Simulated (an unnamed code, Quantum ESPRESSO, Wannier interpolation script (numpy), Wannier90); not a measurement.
# Sb: spin Hall conductivity from Wannier functions, part 3 of 3

Aim: the intrinsic spin Hall conductivity of Sb and its change with filling.

Quantum ESPRESSO and Wannier90; PBE, plane waves, spinors with spin–orbit coupling; Wannier interpolation.

So far. Step 8 (Berry-phase sums): The model follows the run's bands within 0.4 eV of the Fermi energy to 20 meV r.m.s. and 39 meV at worst, inside the 50 and 400 meV that were set as limits. Step 8 (Berry-phase sums): On the meshes from coarse to fine the spin Hall component z:xy at 300 K reads 888, 908 and 908 (hbar/e) S/cm. The last step changes it by under 1 %, so at the Fermi energy the sum has settled for this model.

### 9. Spin Hall conductivity by postw90

Level of this step: PBE plane-wave DFT on spinors with spin-orbit coupling, PseudoDojo norm-conserving fully relativistic potentials; Wannier interpolation, rigid bands, intrinsic parts (Wannier90).

postw90 gives one component by its own formula, as a check of size and sign.

File w.win:

```
(the same file with)
berry = true
berry_task = shc
shc_method = qiao
berry_kmesh = 28 28 28
shc_alpha = 3
shc_beta = 1
shc_gamma = 2
kubo_adpt_smr = false
kubo_smr_fixed_en_width = 0.02
fermi_energy_min = 9.5648
fermi_energy_max = 11.5648
fermi_energy_step = 0.1
```

Launch:

```console
> OMP_NUM_THREADS=1 mpirun -n 2 postw90.x w > shc.out
```

The program printed:

```text
[excerpt: banners, tables of k-points and intermediate centres left out]
                                    SYSTEM
                                    ------
                              Lattice Vectors (Ang)
                    a_1     2.154200   1.243728   3.758000
                    a_2    -2.154200   1.243728   3.758000
                    a_3     0.000000  -2.487456   3.758000
                   Unit Cell Volume:      60.41148  (Ang^3)
                        Reciprocal-Space Vectors (Ang^-1)
                    b_1     1.458357   0.841983   0.557316
                    b_2    -1.458357   0.841983   0.557316
                    b_3    -0.000000  -1.683966   0.557316
 *----------------------------------------------------------------------------*
 |   Site       Fractional Coordinate          Cartesian Coordinate (Ang)     |
 +----------------------------------------------------------------------------+
 | sb   1   0.23349   0.23349   0.23349   |    0.00000  -0.00000   2.63237    |
 | sb   2   0.76651   0.76651   0.76651   |   -0.00000  -0.00000   8.64163    |
 *----------------------------------------------------------------------------*
 *-------------------------------- POSTW90 -----------------------------------*
 |  Number of Wannier Functions               :                16             |
 |  Number of electrons per state             :                 1             |
 |  Scissor shift applied to conduction bands :             0.000             |
 |  Number of valence bands                   :       not defined             |
 |  Fermi energy     :      21 steps from    9.565 to   11.565 eV             |
 |  Output verbosity (1=low, 5=high)          :                 1             |
 |  Timing Level (1=low, 5=high)              :                 1             |
[... cut ...]
 | Completeness relation is fully satisfied [Eq. (B1), PRB 56, 12847 (1997)]  |
 +----------------------------------------------------------------------------+
 |                  b_k Vectors (Ang^-1) and Weights (Ang^2)                  |
 |                  ----------------------------------------                  |
 |            No.         b_k(x)      b_k(y)      b_k(z)        w_b           |
 |            ---        --------------------------------     --------        |
 +----------------------------------------------------------------------------+
 |                           b_k Directions (Ang^-1)                          |
 |                           -----------------------                          |
 |            No.           x           y           z                         |
 |            ---        --------------------------------                     |
 +----------------------------------------------------------------------------+
 Reading restart information from file w.chk :
 written on   at 19:30:55 ... done
 Reading overlaps from w.mmn in get_AA_R
 Computed and read Wannier centres different. This can happen for guiding_centres=T
 Reading spin matrices from w.spn in get_SS_R : Created
 Reading spin matrices from w.spn in get_SHC_R : Created
 Reading overlaps from w.mmn in get_SHC_R
 Properties calculated in module  b e r r y
   * Spin Hall Conductivity
     Qiao's SHC (Phys.Rev.B 98.214402)
     Fermi energy scan
 Calculation started
   k-points       wall      diff
 Interpolation grid: 28 28 28
 Using fixed smearing
       fixed smearing width    0.020 eV
 Output data files related to Spin Hall conductivity:
   * w-shc-fermiscan.dat
 All done: postw90 exiting
```

T = 0 K, mesh [28, 28, 28]; the frozen window ends at +0.4 eV, and values beyond are untested. Table of spin Hall conductivity, y:zx by shift of the Fermi energy, zero at the Fermi energy typed for the model:

| shift of the Fermi energy (eV) | spin Hall conductivity, y:zx ((hbar/e) S/cm) |
| --- | --- |
| -1.000 | 258 |
| -0.900 | 286 |
| -0.800 | 301 |
| -0.700 | 317 |
| -0.600 | 332 |
| -0.500 | 370 |
| -0.400 | 388 |
| -0.300 | 299 |
| -0.200 | 457 |
| -0.100 | 592 |
| 0.000 | 682 |
| 0.100 | 737 |
| 0.200 | 660 |
| 0.300 | 521 |
| 0.400 | 396 |
| 0.500 | 555 |
| 0.600 | 657 |
| 0.700 | 504 |
| 0.800 | 329 |
| 0.900 | 174 |
| 1.000 | 27.9 |

The scan is centred on the Fermi energy typed for the model. At zero temperature and on this coarse mesh it is a rough check: at zero shift it gives 682, and the dense sum at 300 K gave 572 for this component, at a Fermi energy moved by -39 meV.

### 10. Size in conductance quanta

The volume an atom is 30.21 Å³, and its cube root, d = 3.11 Å, serves as a length scale. One conductance quantum over that length gives (e²/h)/d = 3.874×10⁻⁵ S / 3.11×10⁻⁸ cm = 1246 S/cm. The computed 908 (ħ/e) × S/cm is 0.73 of that. For a sample with a resistivity of 50 μΩ cm (σ = 2×10⁴ S/cm, a value assumed for the example) the spin Hall angle, θ = (2e/ħ) σ_s/σ, would be 2 × 908/20000 = 9.1 %; authors who leave out the factor 2 quote half of that.

### 11. Results

- spin Hall conductivity z:xy (spin:current,field) at 300 K: 908 (hbar/e) S/cm
- orbital Hall conductivity z:xy at 300 K, atom-centred L of all projected shells: -618 (hbar/e) S/cm
- Wannier functions: 16, miss along the path 20 meV r.m.s. near the Fermi energy

What this shows: The spin Hall conductivity z:xy is 908 (hbar/e) S/cm, a sizeable value. Within ±0.2 eV this spin Hall component is largest in size, about 935, with the Fermi energy shifted by 0.05 eV; away from zero shift the mesh wasn't checked. Only the intrinsic part is computed; wherever there are carriers, scattering adds side-jump and skew parts of either sign.

[Logs and program files are shortened in this print: banners, set-up blocks, solver, clock and traceback lines can be left out without a mark of their own.]

[Logs are printed without paths, hosts, clocks, repeated set-up lines and the standing remarks that a program may print on its own settings, such as how far it seeks lower states.]

[Hosts, paths, dates, database ids (printed as entryN), source tags and the programs' standing remarks are cut or masked in the printed files.]

[Where a cell is said to come from a database of computed structures, the database is the Materials Project.]

[Lattice constants of own cells that a recipe calls measured were typed without a cited source.]

[This study's Quantum ESPRESSO runs used version 7.5.]
